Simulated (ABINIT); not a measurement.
# FeS2 (Marcasite): bands and cutoff in G0W0 with ABINIT

What does each rung of G0W0 on FeS2 (Marcasite) cost, and what does it buy?

Main program and level: ABINIT 10.8.3; PBE and many-body steps on it, plane waves.

The database entry behind the starting cell differs from later determinations by our own check (an axis about 0.6 % short against later determinations), so it need not match the best structure at ambient conditions.

## Step 1: The starting structure

Symmetry: Pnnm, No. 58, orthorhombic system. The conventional cell has a = 4.440 Å, b = 5.390 Å, c = 3.370 Å, α = 90.00°, β = 90.00°, γ = 90.00°. Fe has 6 S at 2.21 to 2.24 Å nearest. Nearest to S lie 3 Fe at 2.21 to 2.24 Å and 1 S at 2.25 Å. Farther neighbours and most contacts between anions are not listed.

The cell and positions come from the Crystallography Open Database and are kept as given unless a step says otherwise.

## Step 2: Empty states on the mesh, 4×2×4 mesh, 231 bands

This step: ABINIT 10.8.3; DFT, PBE, plane waves, norm-conserving pseudopotentials.

The sums over transitions need many empty states on a uniform mesh; this step solves for them.

File run.abi:

```
acell 3*1.0 Angstrom
rprim 
  4.440000000000 0.000000000000 0.000000000000
  0.000000000000 5.390000000000 0.000000000000
  0.000000000000 0.000000000000 3.370000000000
ntypat 2
znucl 26 16
natom 6
typat 1 1 2 2 2 2
xred 
  0.000000000000 0.000000000000 0.000000000000
  0.500000000000 0.500000000000 0.500000000000
  0.203000000000 0.375000000000 0.000000000000
  0.297000000000 0.875000000000 0.500000000000
  0.797000000000 0.625000000000 0.000000000000
  0.703000000000 0.125000000000 0.500000000000
pp_dirpath "pseudos"
pseudos "Fe.upf, S.upf"
ecut 41
ngkpt 4 2 4
nshiftk 1
shiftk 0 0 0
kptopt 1
chksymbreak 0
iscf -2
irdden 1
istwfk *1
nband 231
nbdbuf 20
tolwfr 1e-09
nstep 60
prtvol 0
indata_prefix "in"
outdata_prefix "out"
tmpdata_prefix "tmp"
```

Command:

```
$ OMP_NUM_THREADS=1 mpirun -n 8 abinit run.abi > log
```

Numbers of over 12 decimals in the logs are rounded to 6 here.

The log of the run:

```text
.Version 10.8.3 of ABINIT. v10.8.2 released Aug 2026.

 Symmetries : space group Pn n m (# 58); Bravais oP (primitive ortho.)
[... echo of the input left out ...]
== DATASET  1 ==================================================================
-   mpi_nproc: 8, omp_nthreads: 1 (-1 if OMP is not activated)

--- !DatasetInfo
iteration_state: {dtset: 1, }
dimensions: {natom: 6, nkpt: 18, mband: 231, nsppol: 1, nspinor: 1, nspden: 1, mpw: 6852, }
cutoff_energies: {ecut:  41.0, pawecutdg:  -1.0, }
[...]
3.48648    3.49483    3.49729    3.51026    3.51205    3.53561    3.54640    3.54900
   3.59452    3.62541    3.62806    3.63584    3.64042    3.64545    3.64971    3.65366
   3.65573    3.68411    3.69722    3.70148    3.70992    3.74681    3.79956
 prteigrs : prtvol=0 or 1, do not print more k-points.

== END DATASET(S) ==============================================================
================================================================================

 -outvars: echo values of variables after computation  --------
            nband         231
             nkpt          18
          spgroup          58
 [... the other variables as echoed above ...]

 Calculation completed.
```

The job ended after 3.9 min (8 MPI ranks of Intel Xeon Platinum 8488C (Sapphire Rapids), shared host; peak memory 1.2 GiB).

Numbers from this step:

| Quantity | Value |
| --- | --- |
| gap | 0.8286 eV |
| k of the valence top | 0.25, 0, 0.25 |
| k of the conduction bottom | 0, 0.5, 0.5 |
| least direct gap | 1.171 eV |
| k points computed | 18 |
| lowest point of the top converged band, above the valence top | 85.7308 eV |

On this mesh the gap is 0.829 eV.

The density comes from a self-consistent run that is not shown.

## Step 3: Screening, 4×2×4 mesh, 50 bands, screening to 62.6 eV

The RPA dielectric matrix is built and inverted for each q.

This step: RPA screening on PBE, plane waves, norm-conserving pseudopotentials.

Changes to run.abi since step 2:

```diff
@@ -24,10 +24,11 @@
 chksymbreak 0
-iscf -2
-irdden 1
 istwfk *1
-nband 231
-nbdbuf 20
-tolwfr 1e-09
-nstep 60
-prtvol 0
+occopt 1
+irdwfk 1
+optdriver 3
+nband 50
+ecuteps 2.3
+inclvkb 2
+awtr 1
+symchi 1
 indata_prefix "in"
```

The log of the run:

```text
.Version 10.8.3 of ABINIT. v10.8.2 released Aug 2026.

 Symmetries : space group Pn n m (# 58); Bravais oP (primitive ortho.)
[... echo of the input left out ...]
== DATASET  1 ==================================================================
-   mpi_nproc: 8, omp_nthreads: 1 (-1 if OMP is not activated)

--- !DatasetInfo
iteration_state: {dtset: 1, }
dimensions: {natom: 6, nkpt: 18, mband: 50, nsppol: 1, nspinor: 1, nspden: 1, mpw: 6852, }
cutoff_energies: {ecut:  41.0, pawecutdg:  -1.0, }
electrons: {nelect:   5.60000000E+01, charge:   0.00000000E+00, occopt:   1.00000000E+00, tsmear:   1.00000000E-02, }

 SCREENING: Calculation of the susceptibility and dielectric matrices

 Based on a program developped by R.W. Godby, V. Olevano, G. Onida, and L. Reining.
 Incorporated in ABINIT by V. Olevano, G.-M. Rignanese, and M. Torrent.
.Using double precision arithmetic ; gwpc =  8

[... cell and pseudopotentials left out ...]
--------------------------------------------------------------------------------

 ==== K-mesh for the wavefunctions ====
 Number of points in the irreducible wedge :    18
[... list of points left out ...]
 Together with  8 symmetry operations and time-reversal symmetry
 yields    32 points in the full Brillouin Zone.

 ==== Q-mesh for the screening function ====
 Number of points in the irreducible wedge :    18
[... list of points left out ...]
 Together with  8 symmetry operations and time-reversal symmetry
 yields    32 points in the full Brillouin Zone.

 setmesh: FFT mesh size selected  =    30x   40x   24
          total number of points  =        28800

 vcoul_init : cutoff-mode = AUXILIARY_FUNCTION
 q-points for optical limit:   1
     1)      0.000010    0.000020    0.000030

- screening: taking advantage of time-reversal symmetry
- Maximum band index for partially occupied states nbvw = 28
- Remaining bands to be divided among processors   nbcw = 22
- Number of bands treated by each node ~2

 Number of electrons calculated from density =   56.0000; Expected =   56.0000
 average of density, n =  0.102894
 r_s =    1.3239
 omega_plasma =   30.9422 [eV]

 calculating chi0 at frequencies [eV] :
  1    0.000000E+00    0.000000E+00
  2    0.000000E+00    3.094215E+01

--------------------------------------------------------------------------------
  q-point number  1        q = ( 0.000000, 0.000000, 0.000000) [r.l.u.]
--------------------------------------------------------------------------------
[... chi0 elements left out ...]
 For q-point:  0.000010 0.000020 0.000030
  dielectric constant =  19.5475
  dielectric constant without local fields =  19.9616

  Average fulfillment of the sum rule on Im[epsilon] for q-point    1 :     24.34  [%]
[... wings left out ...]
  q-point number  2        q = ( 0.250000, 0.000000, 0.000000) [r.l.u.]
--------------------------------------------------------------------------------
[... chi0 elements left out ...]
  Average fulfillment of the sum rule on Im[epsilon] for q-point    2 :     41.64  [%]

 [... 16 further q-points ...]
```

The job ended after 29 s (8 MPI ranks; peak memory 3.2 GiB).

This step gave:

```yaml
eps_infinity_with_local_fields_on_this_mesh_along_the_program_s_q_direction: 19.55
the_same_without_local_fields: 19.96
plasma_frequency: 30.94 eV
plane_waves_in_the_screening_matrix: 87
```

Local fields lower ε∞ by 2 %. On a Γ-centred mesh this coarse the value itself is usually too large, while a short band sum pulls it down.

## Step 4: 50 bands, 62.6 eV

The self-energy is evaluated for the states that the input lists, and the levels follow from it, in one-shot runs by the linearised quasiparticle equation.

This step: G0W0 on PBE, plane waves, norm-conserving pseudopotentials.

Changes to run.abi since step 3:

```diff
@@ -27,8 +27,19 @@
 irdwfk 1
-optdriver 3
+optdriver 4
 nband 50
+gwcalctyp 0
+ecutsigx 41
+symsigma 1
+nkptgw 3
+kptgw 
+  0.2500000000 0.0000000000 0.2500000000
+  0.0000000000 0.5000000000 0.5000000000
+  0.0000000000 0.0000000000 0.0000000000
+bdgw 
+  27 30
+  27 30
+  27 30
 ecuteps 2.3
-inclvkb 2
-awtr 1
-symchi 1
+irdscr 1
+ppmodel 1
 indata_prefix "in"
```

The log of the run:

```text
.Version 10.8.3 of ABINIT. v10.8.2 released Aug 2026.

 Symmetries : space group Pn n m (# 58); Bravais oP (primitive ortho.)
[... echo of the input left out ...]
== DATASET  1 ==================================================================
-   mpi_nproc: 8, omp_nthreads: 1 (-1 if OMP is not activated)

--- !DatasetInfo
iteration_state: {dtset: 1, }
dimensions: {natom: 6, nkpt: 18, mband: 50, nsppol: 1, nspinor: 1, nspden: 1, mpw: 6852, }
cutoff_energies: {ecut:  41.0, pawecutdg:  -1.0, }
electrons: {nelect:   5.60000000E+01, charge:   0.00000000E+00, occopt:   1.00000000E+00, tsmear:   1.00000000E-02, }

 SIGMA: Calculation of the GW corrections

 Based on a program developped by R.W. Godby, V. Olevano, G. Onida, and L. Reining.
 Incorporated in ABINIT by V. Olevano, G.-M. Rignanese, and M. Torrent.
.Using double precision arithmetic ; gwpc =  8

[... cell and pseudopotentials left out ...]
--------------------------------------------------------------------------------

 ==== K-mesh for the wavefunctions ====
 Number of points in the irreducible wedge :    18
[... list of points left out ...]
 Together with  8 symmetry operations and time-reversal symmetry
 yields    32 points in the full Brillouin Zone.

 ==== Q-mesh for screening function ====
 Number of points in the irreducible wedge :    18
[... list of points left out ...]
 Together with  8 symmetry operations and time-reversal symmetry
 yields    32 points in the full Brillouin Zone.

 vcoul_init : cutoff-mode = AUXILIARY_FUNCTION
 q-points for optical limit:   1
     1)      0.000010    0.000020    0.000030
 setmesh: FFT mesh size selected  =    50x   60x   40
          total number of points  =       120000

 Number of electrons calculated from density =   56.0000; Expected =   56.0000
 average of density, n =  0.102894
 r_s =    1.3239
 omega_plasma =   30.9422 [eV]

 === KS Band Gaps ===
  >>>> For spin  1
   Minimum direct gap =   1.1713 [eV], located at k-point      :   0.0000  0.5000  0.5000
   Fundamental gap    =   0.8286 [eV], Top of valence bands at :   0.2500  0.0000  0.2500
                                       Bottom of conduction at :   0.0000  0.5000  0.5000
 SIGMA fundamental parameters:
 PLASMON POLE MODEL  1
 number of plane-waves for SigmaX                 6807
 number of plane-waves for SigmaC and W             87
 number of plane-waves for wavefunctions          6807
 number of bands                                    50
 number of independent spin polarizations            1
 number of spinorial components                      1
 number of k-points in IBZ                          18
 number of q-points in IBZ                          18
 number of symmetry operations                       8
 number of k-points in BZ                           32
 number of q-points in BZ                           32
 number of frequencies for dSigma/dE                 9
 frequency step for dSigma/dE [eV]                0.25
 number of omega for Sigma on real axis              0
 max omega for Sigma on real axis  [eV]           0.00
 zcut for avoiding poles [eV]                     0.10

 EPSILON^-1 parameters (SCR file):
 dimension of the eps^-1 matrix on file             87
 dimension of the eps^-1 matrix used                87
 number of plane-waves for wavefunctions          6807
 number of bands                                    50
 number of q-points in IBZ                          18
 number of frequencies                               2
 number of real frequencies                          1
 number of imag frequencies                          1

 matrix elements of self-energy operator (all in [eV])

 Perturbative Calculation

--- !SelfEnergy_ee
iteration_state: {dtset: 1, }
kpoint     : [   0.250,    0.000,    0.250, ]
spin       : 1
KS_gap     :    1.298
QP_gap     :    1.842
Delta_QP_KS:    0.544
data: !SigmaeeData |
     Band     E0 <VxcDFT>   SigX SigC(E0)      Z dSigC/dE  Sig(E)    E-E0       E
       27   9.233 -24.875 -29.276   5.957   0.710  -0.408 -23.770   1.106  10.339
       28   9.435 -25.348 -29.749   5.967   0.711  -0.407 -24.235   1.114  10.549
       29  10.734 -23.794 -17.869  -3.657   0.731  -0.369 -22.137   1.657  12.391
       30  11.092 -23.729 -18.619  -2.945   0.731  -0.367 -22.146   1.583  12.675

--- !SelfEnergy_ee
iteration_state: {dtset: 1, }
kpoint     : [   0.000,    0.500,    0.500, ]
spin       : 1
KS_gap     :    1.171
QP_gap     :    1.755
Delta_QP_KS:    0.584
data: !SigmaeeData |
     Band     E0 <VxcDFT>   SigX SigC(E0)      Z dSigC/dE  Sig(E)    E-E0       E
       27   9.093 -27.107 -32.630   7.177   0.689  -0.451 -25.967   1.140  10.232
       28   9.093 -27.107 -32.630   7.177   0.689  -0.451 -25.967   1.140  10.232
[...]
--- !SelfEnergy_ee
iteration_state: {dtset: 1, }
kpoint     : [   0.000,    0.000,    0.000, ]
spin       : 1
KS_gap     :    1.658
QP_gap     :    1.632
Delta_QP_KS:   -0.026
data: !SigmaeeData |
     Band     E0 <VxcDFT>   SigX SigC(E0)      Z dSigC/dE  Sig(E)    E-E0       E
[...]
28   8.927 -25.539 -27.685   3.956   0.712  -0.405 -24.251   1.288  10.215
       29  10.585 -13.297  -9.661  -2.057   0.799  -0.251 -12.035   1.262  11.847
       30  10.849 -26.694 -22.250  -2.190   0.717  -0.395 -25.078   1.616  12.465

== END DATASET(S) ==============================================================
================================================================================

 -outvars: echo values of variables after computation  --------
           etotal      0.0000000000E+00
            nband          50
             nkpt          18
          spgroup          58
 [... the other variables as echoed above ...]

 Calculation completed.
```

Wall time 5.9 s (8 MPI ranks); peak memory 2 GiB; 46 s of CPU time.

This step gave:

```yaml
g0w0_gap_on_the_points_computed: 1.298 eV
starting_gap_on_the_mesh: 0.8286 eV
k_of_the_valence_top: 0.25, 0, 0.25
k_of_the_conduction_bottom: 0, 0, 0
z_at_the_valence_top: 0.711
z_at_the_conduction_bottom: 0.799
least_direct_g0w0_gap_on_the_computed_points: 1.632 eV
```

The gap on the mesh goes from 0.83 eV to 1.30 eV, a correction of +0.47 eV.

## Step 5: Screening, 4×2×4 mesh, 102 bands, screening to 114.3 eV

This step: RPA screening on PBE, plane waves, norm-conserving pseudopotentials.

Changes to run.abi since step 4:

```diff
@@ -27,19 +27,8 @@
 irdwfk 1
-optdriver 4
-nband 50
-gwcalctyp 0
-ecutsigx 41
-symsigma 1
-nkptgw 3
-kptgw 
-  0.2500000000 0.0000000000 0.2500000000
-  0.0000000000 0.5000000000 0.5000000000
-  0.0000000000 0.0000000000 0.0000000000
-bdgw 
-  27 30
-  27 30
-  27 30
-ecuteps 2.3
-irdscr 1
-ppmodel 1
+optdriver 3
+nband 102
+ecuteps 4.2
+inclvkb 2
+awtr 1
+symchi 1
 indata_prefix "in"
```

The log of the run:

```text
.Version 10.8.3 of ABINIT. v10.8.2 released Aug 2026.

 Symmetries : space group Pn n m (# 58); Bravais oP (primitive ortho.)
[... echo of the input left out ...]
== DATASET  1 ==================================================================
-   mpi_nproc: 8, omp_nthreads: 1 (-1 if OMP is not activated)

--- !DatasetInfo
iteration_state: {dtset: 1, }
dimensions: {natom: 6, nkpt: 18, mband: 102, nsppol: 1, nspinor: 1, nspden: 1, mpw: 6852, }
cutoff_energies: {ecut:  41.0, pawecutdg:  -1.0, }
electrons: {nelect:   5.60000000E+01, charge:   0.00000000E+00, occopt:   1.00000000E+00, tsmear:   1.00000000E-02, }

 SCREENING: Calculation of the susceptibility and dielectric matrices

 Based on a program developped by R.W. Godby, V. Olevano, G. Onida, and L. Reining.
 Incorporated in ABINIT by V. Olevano, G.-M. Rignanese, and M. Torrent.
.Using double precision arithmetic ; gwpc =  8

[... cell and pseudopotentials left out ...]
--------------------------------------------------------------------------------

 ==== K-mesh for the wavefunctions ====
 Number of points in the irreducible wedge :    18
[... list of points left out ...]
 Together with  8 symmetry operations and time-reversal symmetry
 yields    32 points in the full Brillouin Zone.

 ==== Q-mesh for the screening function ====
 Number of points in the irreducible wedge :    18
[... list of points left out ...]
 Together with  8 symmetry operations and time-reversal symmetry
 yields    32 points in the full Brillouin Zone.

 setmesh: FFT mesh size selected  =    40x   48x   32
          total number of points  =        61440

 vcoul_init : cutoff-mode = AUXILIARY_FUNCTION
 q-points for optical limit:   1
     1)      0.000010    0.000020    0.000030

- screening: taking advantage of time-reversal symmetry
- Maximum band index for partially occupied states nbvw = 28
- Remaining bands to be divided among processors   nbcw = 74
- Number of bands treated by each node ~9

 Number of electrons calculated from density =   56.0000; Expected =   56.0000
 average of density, n =  0.102894
 r_s =    1.3239
 omega_plasma =   30.9422 [eV]

 calculating chi0 at frequencies [eV] :
  1    0.000000E+00    0.000000E+00
  2    0.000000E+00    3.094215E+01

--------------------------------------------------------------------------------
  q-point number  1        q = ( 0.000000, 0.000000, 0.000000) [r.l.u.]
--------------------------------------------------------------------------------
[... chi0 elements left out ...]
 For q-point:  0.000010 0.000020 0.000030
  dielectric constant =  19.4029
  dielectric constant without local fields =  20.0868

  Average fulfillment of the sum rule on Im[epsilon] for q-point    1 :     44.74  [%]
[... wings left out ...]
  q-point number  2        q = ( 0.250000, 0.000000, 0.000000) [r.l.u.]
--------------------------------------------------------------------------------
[... chi0 elements left out ...]
  Average fulfillment of the sum rule on Im[epsilon] for q-point    2 :     55.14  [%]

 [... 16 further q-points ...]
```

Run time: 2.2 min. Hardware: 8 MPI ranks; peak memory 6.3 GiB.

Numbers from this step:

| Property | Result |
| --- | --- |
| ε∞ with local fields, on this mesh, along the program's q direction | 19.40 |
| the same without local fields | 20.09 |
| plasma frequency | 30.94 eV |
| plane waves in the screening matrix | 219 |

(Part 1 of 2 ends here.)

[Paths, hosts, dates, memory and timing lines, banners, echoed tables and standing remarks are left out of the program output.]

[Logs are printed without paths, hosts, clocks, repeated set-up lines and the standing remarks that a program may print on its own settings, such as how far it seeks lower states.]

[Runs of the session that timed out or met a known fault of the program may be left out.]

[Hosts, paths, dates, database ids (printed as entryN), source tags and the programs' standing remarks are cut or masked in the printed files.]

[G0W0 gaps are taken among the corrected bands and points alone; a level outside them can change the order at an edge.]

[Where the unnamed code stands beside ABINIT at settings called matched, ABINIT's density can come from a denser mesh and the files from another edition; pairs whose starting gaps differed by over 0.03 eV were left out, so agreement reads better than it is.]
